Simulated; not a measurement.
## TaC (Fm-3m): thermal expansion from first principles

Wanted: α(T), C_P(T) and B(T) of TaC in the quasi-harmonic approximation.

Program: an electronic-structure code. Level of theory: DFT LDA, scalar-relativistic, plane waves, PAW; PAW set soft_1. Results are calculated unless marked as measured.

The database entry behind the starting cell differs from later determinations by our own check (0.1 to 0.3 % short, probably kX units), so it need not match the best structure at ambient conditions.

**1. Starting point**

Symmetry: Fm-3m, No. 225, cubic system. The conventional cell has a = 4.446 Å, b = 4.446 Å, c = 4.446 Å, α = 90.00°, β = 90.00°, γ = 90.00°. Nearest to Ta lie 6 C at 2.22 Å. Nearest to C lie 6 Ta at 2.22 Å. Farther neighbours are not listed.

Structure file:

```cif
data_structure
_symmetry_space_group_name_H-M 'P 1'
_symmetry_Int_Tables_number 1
_cell_length_a 3.1438
_cell_length_b 3.1438
_cell_length_c 3.1438
_cell_angle_alpha 60.000
_cell_angle_beta 60.000
_cell_angle_gamma 60.000
_cell_volume 21.97
loop_
_atom_site_label
_atom_site_type_symbol
_atom_site_fract_x
_atom_site_fract_y
_atom_site_fract_z
_atom_site_occupancy
Ta1 Ta 0.00000 0.00000 0.00000 1
C2 C 0.50000 0.50000 0.50000 1
```

**2. Probe on a coarse mesh**

Before spending time, one coarse run tells the gap and the pressure of the starting cell.

Contents of input.yaml:

```yaml
crystal:
  lattice:
    - [0.0, 2.223, 2.223]
    - [2.223, 0.0, 2.223]
    - [2.223, 2.223, 0.0]
  atoms:
    - { symbol: Ta, position: [0.0, 0.0, 0.0] }
    - { symbol: C, position: [0.5, 0.5, 0.5] }
kpoints:
  mp_grid: { grid: [8, 8, 8] }
hamiltonian:
  xc: lda
  pseudopotentials: { kind: paw, paw: { folder: soft_1 }, xc_functional: pbe }
scf:
  occupations: { method: gaussian, width: 0.1 }
  lower_state_search: "off"
output:
  forces: true
  stress: true
  eigenvalues: true
```

On the command line:

```
$ dft run input.yaml --threads 8 --pin off --max-ram 16384MiB --backend cpu --events-out ev --progress --plain --runs-dir out
```

Numbers of over 12 decimals in the logs are rounded to 6 here.

Output:

```text
Engine: dft, aarch64-unknown-linux-gnu
Pseudopotentials: kind: paw
Pseudopotential: Ta, paw, valence charge 13, recommended cutoff 420 eV (normal), soft_1/Ta.paw
Pseudopotential: C, paw, valence charge 4, recommended cutoff 420 eV (normal), soft_1/C.paw
Functional definition: SPW92
  exchange = slater_x
  correlation = pw_c
Crystal: 2 atoms, lattice volume = 21.971 Å³
Basis set: ecut = 420 eV, 411 PW (Γ)
Bands: 13, of which v1, the nominal top of the filled ones, is band 9 counted from 1 (8 counted from 0)
Symmetry: 48 space group operations
Space group: Fm-3m (ITA 225), of the structure as read, at distance tolerance 2.8e-5 Å
k-points: 29 of 512
Non-local potential: Ta, projectors of the file, l = 0: 3, l = 1: 2, l = 2: 2, l = 3: 1
Non-local potential: C, projectors of the file, l = 0: 2, l = 1: 2, l = 2: 1
PAW form: soft (Blöchl's): semilocal exchange-correlation on the pseudo side does not see the compensation charge
PAW frozen core: Ta, regenerated for the run's functional, and the local potential with it (the file was generated under x = pbe(κ = 0.804, μ = 0.219515), c = pbe(β = 0.066725))
PAW frozen core: C, regenerated for the run's functional, and the local potential with it (the file was generated under x = pbe(κ = 0.804, μ = 0.219515), c = pbe(β = 0.066725))
PAW one-centre angular grid: Ta, 590 points (default); XC on 64 Gauss nodes
PAW one-centre angular grid: C, 110 points (default); XC on 64 Gauss nodes
Initial density: superposition of atomic densities (chi_scale 0.1, normalization cell, long waves kept (reshape's long-wave potential 0.00 eV rms))
Initial wavefunctions: pseudopotential atomic-orbital guess
Functional: x = slater, c = lda
SCF iter   1: F=—  HF=-9928.600961 eV  |F-HF|=—  |Δ(HF+E_count)|=         —  Δρ=1.05e-1  dr2=3.41e0  ethr=3.10e-3  ⟨swp⟩=4.9  Hψ=1795  notcnv=0
preconditioner: auto → none  [metal: Δε(μ)=0.054 eV  Ē_g=11.015 eV  σ=0.100 eV  W_gap=0.29  n_scr=8 (ndim 8)  ℏωp=23.8 eV  f_vac=0.000  D(μ)=1.60/eV (n_scr^D=14)  sad-step TF]
SCF iter   2: F=—  HF=-9928.151241 eV  |F-HF|=—  |Δ(HF+E_count)|=   4.50e-1  Δρ=7.24e-2  dr2=1.64e0  ethr=3.10e-3  ⟨swp⟩=2.0  Hψ=680  notcnv=0  defer=11
SCF iter   3: F=—  HF=-9927.716550 eV  |F-HF|=—  |Δ(HF+E_count)|=   4.35e-1  Δρ=5.27e-3  dr2=5.52e-3  ethr=3.10e-3  ⟨swp⟩=2.0  Hψ=614  notcnv=0  defer=11
SCF iter   4: F=—  HF=-9927.716337 eV  |F-HF|=—  |Δ(HF+E_count)|=   2.13e-4  Δρ=7.32e-4  dr2=3.24e-5  ethr=3.25e-5  ⟨swp⟩=1.4  Hψ=649  notcnv=0  defer=11
SCF iter   5: F=—  HF=-9927.716419 eV  |F-HF|=—  |Δ(HF+E_count)|=   8.21e-5  Δρ=1.30e-4  dr2=2.64e-6  ethr=1.91e-7  ⟨swp⟩=2.3  Hψ=615  notcnv=0  defer=11
SCF iter   6: F=—  HF=-9927.716418 eV  |F-HF|=—  |Δ(HF+E_count)|=   1.03e-6  Δρ=5.77e-5  dr2=5.30e-7  ethr=1.55e-8  ⟨swp⟩=2.0  Hψ=618  notcnv=0  defer=11
SCF iter   7: F=-9927.716418 eV  HF=-9927.716418 eV  |F-HF|=2.97e-8  |Δ(HF+E_count)|=   2.56e-7  Δρ=1.51e-5  dr2=3.72e-8  ethr=5.88e-10  ⟨swp⟩=4.5  Hψ=1593  notcnv=0
SCF 1 converged in 7 iterations: F = -9927.716418 eV  dr2 = 3.72e-8
  greatest PAW one-centre occupation: 0.999 electrons in one spin orbital (limit 2), on the Ta atom at site 0 (counted from 0), in its partial waves of l = 0
SCF converged after 7 iterations
Free energy (F): -9927.716418 eV
Harris-Foulkes:  -9927.716418 eV  (|F-HF|=2.97e-8)
Internal energy: -9927.711071 eV  (E = F + TS)
E sigma→0 (E₀):  -9927.713744 eV
Entropy (-TS):   -0.005347 eV (-2.674 meV/atom)
Fermi energy:    19.883921 eV
--- Per-component energies (eV) ---
  E_band       = -68.867393
  E_kinetic    = 480.928481
  E_local      = -548.704735  (includes V_loc(G=0)·N_el)
  E_nonlocal   = 18.631831
  E_hartree    = 194.988606
  E_xc         = -366.623664
  E_vxc        = -293.663394  (∫ρ·V_xc dr)
  E_paw        = -8150.155515  (= ΣΔE_a)
  E_vpaw       = -116.032866  (= ΣTr[D̂ρ^β])
  E_aug_tail   = 0.000122  (compensation charges beyond the density's cutoff)
  E_ewald      = -1557.098026
  E_core_change = 0.321830  (= ΣΔE_core)
  E_smearing   = -0.005347  (= −TS)
  E_closure    = -0.000000  (closes the sum)
  Σ components = -9927.716418   (vs F -9927.716418, Δ=0.00e0)
--- Forces (eV/Å), atoms counted from 1 ---
  atom   1  Ta    -0.00000000     0.00000000     0.00000000
  atom   2  C      0.00000000     0.00000000    -0.00000000
  max |Σ_I F_I| component: 9.86e-31 eV/Å
--- Stress (GPa, compression-positive) ---
       -7.410240      -0.000000      -0.000000
        0.000000      -7.410240       0.000000
        0.000000      -0.000000      -7.410240
  P = ⅓ Tr σ = -7.4102 GPa (-74.102 kbar)
--- Band table (eV; the first three rows and the last of 29) ---
  k-point 0: bands = [... 5 lower, 18.3154, 18.3154, 18.3154, 19.2253, 19.2253, 19.2253, 20.3312, 20.3312]
  k-point 1: bands = [... 5 lower, 16.7202, 17.2191, 17.2191, 18.9884, 18.9884, 19.9957, 22.5327, 22.5327]
  k-point 2: bands = [... 5 lower, 14.4885, 15.5797, 15.5797, 20.0884, 20.0884, 20.7278, 25.4854, 25.4854]
  k-point 28: bands = [... 5 lower, 14.3919, 14.7373, 14.7373, 21.2994, 21.2994, 23.7915, 24.6687, 26.1845]
```

Wall time 0.28 s (8 threads of Arm Neoverse V2, shared host); peak memory 0.27 GiB; 0.88 s of CPU time.

In the SCF lines HF is the Harris–Foulkes energy and dr2 the Hartree energy of the density residual, in eV; the loop may stop once dr2 is under the threshold and the program's other checks hold. Hψ counts applications of the Hamiltonian.

Numbers from this step:

* pressure: -7.410 GPa
* volume per atom: 10.99 Å³/atom
* gap on the k-mesh: 0 eV

The start is under -7.4 GPa at this level and looks like a metal on this mesh.

**3. Relaxation**

Phonons are second derivatives about a minimum, so cell and atoms are relaxed first, inside the symmetry of the start.

input.yaml: that of step 2 with these lines changed.

```diff
@@ -9,3 +9,3 @@
 kpoints:
-  mp_grid: { grid: [8, 8, 8] }
+  mp_grid: { grid: [16, 16, 16] }
 hamiltonian:
@@ -20 +20,6 @@
   eigenvalues: true
+relax:
+  adjacent_minimum: "off"
+  f_tol: 0.005
+  max_steps: 80
+  cell: { stress_tol: 0.05 }
```

Output:

```text
[...]
Crystal: 2 atoms, lattice volume = 21.971 Å³
Basis set: ecut = 420 eV, 411 PW (Γ)
Bands: 13, of which v1, the nominal top of the filled ones, is band 9 counted from 1 (8 counted from 0)
Symmetry: 48 space group operations
[...]
k-points: 145 of 4096
[...]
SCF iter   1: F=—  HF=-9928.614708 eV  |F-HF|=—  |Δ(HF+E_count)|=         —  Δρ=1.06e-1  dr2=3.49e0  ethr=3.10e-3  ⟨swp⟩=5.0  Hψ=8991  notcnv=0
[...]
SCF iter   7: F=-9927.724153 eV  HF=-9927.724153 eV  |F-HF|=2.40e-8  |Δ(HF+E_count)|=   1.78e-7  Δρ=1.38e-5  dr2=3.01e-8  ethr=5.88e-10  ⟨swp⟩=6.1  Hψ=7747  notcnv=0
SCF 1 converged in 7 iterations: F = -9927.724153 eV  dr2 = 3.01e-8
[...]
relax step   1: F+E_penalty+E_count = -9927.72415346 eV  Δ(F+E_penalty+E_count) = +0.000e0 eV  max|allowed force component| = 5.588e-30 eV/Å  Δτ_max = 0.0000 Å  P = -7.480 GPa  Ω = 21.971 Å³  (7 SCF iters, dr2 threshold 1.00e-7 eV, accepted)
Crystal: 2 atoms, lattice volume = 21.224 Å³
[...]
iter 1 solved again at ethr=7.51e-5 eV; its pass at ethr=3.10e-3 eV (dr2=1.28e-2 eV) is discarded
[...]
SCF iter   6: F=-9927.732278 eV  HF=-9927.732278 eV  |F-HF|=3.27e-11  |Δ(HF+E_count)|=  2.06e-10  Δρ=4.00e-7  dr2=3.51e-11  ethr=6.47e-12  ⟨swp⟩=1.5  Hψ=5329  notcnv=0
SCF 2 converged in 6 iterations: F = -9927.732278 eV  dr2 = 3.51e-11
relax step   2: F+E_penalty+E_count = -9927.73227777 eV  Δ(F+E_penalty+E_count) = -8.124e-3 eV  max|allowed force component| = 3.221e-30 eV/Å  Δτ_max = 0.0000 Å  P = +4.789 GPa  Ω = 21.224 Å³  energy of the carried Pulay correction = +1.001e-3 eV  (6 SCF iters, dr2 threshold 2.00e-7 eV, accepted)
Crystal: 2 atoms, lattice volume = 21.509 Å³
[...]
SCF iter   6: F=-9927.735965 eV  HF=-9927.735965 eV  |F-HF|=1.09e-11  |Δ(HF+E_count)|=  5.46e-11  Δρ=1.41e-7  dr2=4.56e-12  ethr=1.00e-12  ⟨swp⟩=1.0  Hψ=5244  notcnv=0
SCF 3 converged in 6 iterations: F = -9927.735965 eV  dr2 = 4.56e-12
relax step   3: F+E_penalty+E_count = -9927.73596484 eV  Δ(F+E_penalty+E_count) = -3.687e-3 eV  max|allowed force component| = 9.729e-30 eV/Å  Δτ_max = 0.0000 Å  P = -0.160 GPa  Ω = 21.509 Å³  energy of the carried Pulay correction = +6.146e-4 eV  (6 SCF iters, dr2 threshold 2.00e-7 eV, accepted)
[...]
relax step   4: F+E_penalty+E_count = -9927.73598216 eV  Δ(F+E_penalty+E_count) = -1.733e-5 eV  max|allowed force component| = 3.616e-30 eV/Å  Δτ_max = 0.0000 Å  P = -0.003 GPa  Ω = 21.500 Å³  energy of the carried Pulay correction = +6.272e-4 eV  (6 SCF iters, dr2 threshold 6.39e-8 eV, accepted)
[...]
SCF iter   8: F=-9927.735419 eV  HF=-9927.735419 eV  |F-HF|=3.64e-12  |Δ(HF+E_count)|=  1.82e-12  Δρ=5.88e-11  dr2=4.62e-19  ethr=1.00e-12  ⟨swp⟩=1.7  Hψ=4715  notcnv=0
SCF 5 converged in 8 iterations: F = -9927.735419 eV  dr2 = 4.62e-19
relax step   5: F+E_penalty+E_count = -9927.73541858 eV  Δ(F+E_penalty+E_count) = +5.636e-4 eV  max|allowed force component| = 2.465e-30 eV/Å  Δτ_max = 0.0000 Å  P = -0.038 GPa  Ω = 21.500 Å³  stress off target by 3.80e-2 GPa  SCF on the basis re-selected at this cell (its energy is not comparable with the rows above)  (8 SCF iters)
basis re-selected at this cell: Δ(F+E_penalty+E_count) = +5.636e-4 eV, ΔP = -0.035 GPa vs the last step (what re-selecting the basis moved, of the pressure what is left beyond the Pulay correction that the steps carried, after the strain that the cell walked since its last selection, with what the two solves' SCF thresholds leave and, on support functions, any second-order correction that the steps lacked; it is no m [...]
SCF converged after 8 iterations
Free energy (F): -9927.735419 eV
[...]
Internal energy: -9927.733780 eV  (E = F + TS)
E sigma→0 (E₀):  -9927.734599 eV
Entropy (-TS):   -0.001639 eV (-0.819 meV/atom)
Fermi energy:    20.118850 eV
[...]
--- Stress (GPa, compression-positive) ---
       -0.038027      -0.000000      -0.000000
       -0.000000      -0.038027      -0.000000
       -0.000000      -0.000000      -0.038027
  P = ⅓ Tr σ = -0.0380 GPa (-0.380 kbar)
--- Band table (eV; the first three rows and the last of 145) ---
  k-point 0: bands = [... 5 lower, 18.7500, 18.7500, 18.7500, 19.6812, 19.6812, 19.6812, 20.8319, 20.8319]
  k-point 1: bands = [... 5 lower, 18.1603, 18.5112, 18.5112, 19.2818, 19.2818, 20.0436, 21.6960, 21.6960]
  k-point 2: bands = [... 5 lower, 17.1332, 17.6359, 17.6359, 19.4418, 19.4418, 20.4758, 23.0784, 23.0784]
  k-point 144: bands = [... 5 lower, 14.7698, 15.1497, 15.1497, 21.8134, 21.8134, 24.4092, 25.3255, 26.9056]
--- Relaxed structure (4 steps of the walk, 4 accepted, 1 SCFs on fresh bases) ---
  F+E_penalty+E_count = -9927.73541858 eV   max|allowed force component| = 2.465e-30 eV/Å   (the final SCF, on the basis selected at the relaxed cell)
  cell:  # Å, volume = 21.5001 Å³
    - [0, 2.207005, 2.207005]
    - [2.207005, 0.0, 2.207005]
    - [2.207005, 2.207005, 0]
  atoms:
    - { symbol: Ta, position: [0, 0, 0] }
    - { symbol: C, position: [0.5, 0.5, 0.5] }
```

Elapsed: 1.9 s, on 8 threads; peak memory 0.35 GiB.

Step by step:

```tsv
step	energy less that of the first step (eV)	largest force component (eV/Å)	pressure (GPa)	volume (Å³)
1	0.0000	0.0000	-7.48	21.97
2	-0.0081	0.0000	4.79	21.22
3	-0.0118	0.0000	-0.16	21.51
4	-0.0118	0.0000	0.00	21.50
5*	-0.0113	0.0000	-0.04	21.50
```

Relaxation steps marked * repeat the geometry before them on a plane-wave basis chosen anew for their cell, so energy and pressure can jump there.

The run keeps the 48 symmetry operations that it works with, so distortions that break them were not tested.

```tsv
conventional cell, symmetrised	before	after	change
a (Å)	4.446	4.414	-0.7 %
b (Å)	4.446	4.414	-0.7 %
c (Å)	4.446	4.414	-0.7 %
volume (Å³/atom)	10.99	10.75	-2.1 %
```

Final coordinates:

```xyz
2
Lattice="0.0000 2.2070 2.2070 2.2070 0.0000 2.2070 2.2070 2.2070 0.0000" Properties=species:S:1:pos:R:3 pbc="T T T"
Ta    0.0000    0.0000    0.0000
C     2.2070    2.2070    2.2070
```

This step gave:

| Property | Result |
| --- | --- |
| pressure | -0.03803 GPa |
| volume per atom | 10.75 Å³/atom |

The relaxation ends with a pressure of -0.04 GPa.

**4. Relaxing to small residual forces and stress**

The thresholds are tightened for a last relaxation ahead of the phonons, and where mesh or smearing change with them the cell follows.

input.yaml, the sections that differ from step 3:

```yaml
crystal:
  lattice:
    - [0.0, 2.2070045026, 2.2070045026]
    - [2.2070045026, 0.0, 2.2070045026]
    - [2.2070045026, 2.2070045026, 0.0]
  atoms:
    - { symbol: Ta, position: [0.0, 0.0, 0.0] }
    - { symbol: C, position: [0.5, 0.5, 0.5] }
scf:
  occupations: { method: methfessel_paxton, width: 0.2 }
  lower_state_search: "off"
relax:
  adjacent_minimum: "off"
  f_tol: 0.001
  max_steps: 60
  cell: { stress_tol: 0.01 }
# kpoints, hamiltonian, output: as in step 3
```

Output:

```text
[...]
Crystal: 2 atoms, lattice volume = 21.500 Å³
Basis set: ecut = 420 eV, 411 PW (Γ)
Bands: 13, of which v1, the nominal top of the filled ones, is band 9 counted from 1 (8 counted from 0)
Symmetry: 48 space group operations
[...]
k-points: 145 of 4096
[...]
k-point 144: bands = [... 5 lower, 14.7728, 15.1528, 15.1528, 21.8173, 21.8173, 24.4136, 25.3304, 26.9110]
--- Relaxed structure (3 steps of the walk, 3 accepted, 1 SCFs on fresh bases) ---
[...]
cell:  # Å, volume = 21.4965 Å³
    - [0, 2.206884, 2.206884]
    - [2.206884, 0, 2.206884]
    - [2.206884, 2.206884, 0]
  atoms:
    - { symbol: Ta, position: [0, 0, 0] }
    - { symbol: C, position: [0.5, 0.5, 0.5] }
[key lines of the parts left out:]
SCF converged after 4 iterations
Free energy (F): -9927.733795 eV
Fermi energy:    20.123755 eV
P = ⅓ Tr σ = 0.0001 GPa (0.001 kbar)
```

It took 1.4 s on 8 threads; peak memory 0.35 GiB.

Little changed from the start: no atom moved by 0.005 Å and no cell edge by 0.1 %.

This step gave:

* pressure: 1.11e-4 GPa

The residual pressure is 1.1e-4 GPa, small enough for phonons.

(Continued in part 2 of 2.)

[Logs are printed without paths, hosts, clocks, repeated set-up lines and the standing remarks that a program may print on its own settings, such as how far it seeks lower states.]

[Hosts, paths, dates, database ids (printed as entryN), source tags and the programs' standing remarks are cut or masked in the printed files.]

[A step with changed settings may run another functional than the one named; its input shows which.]
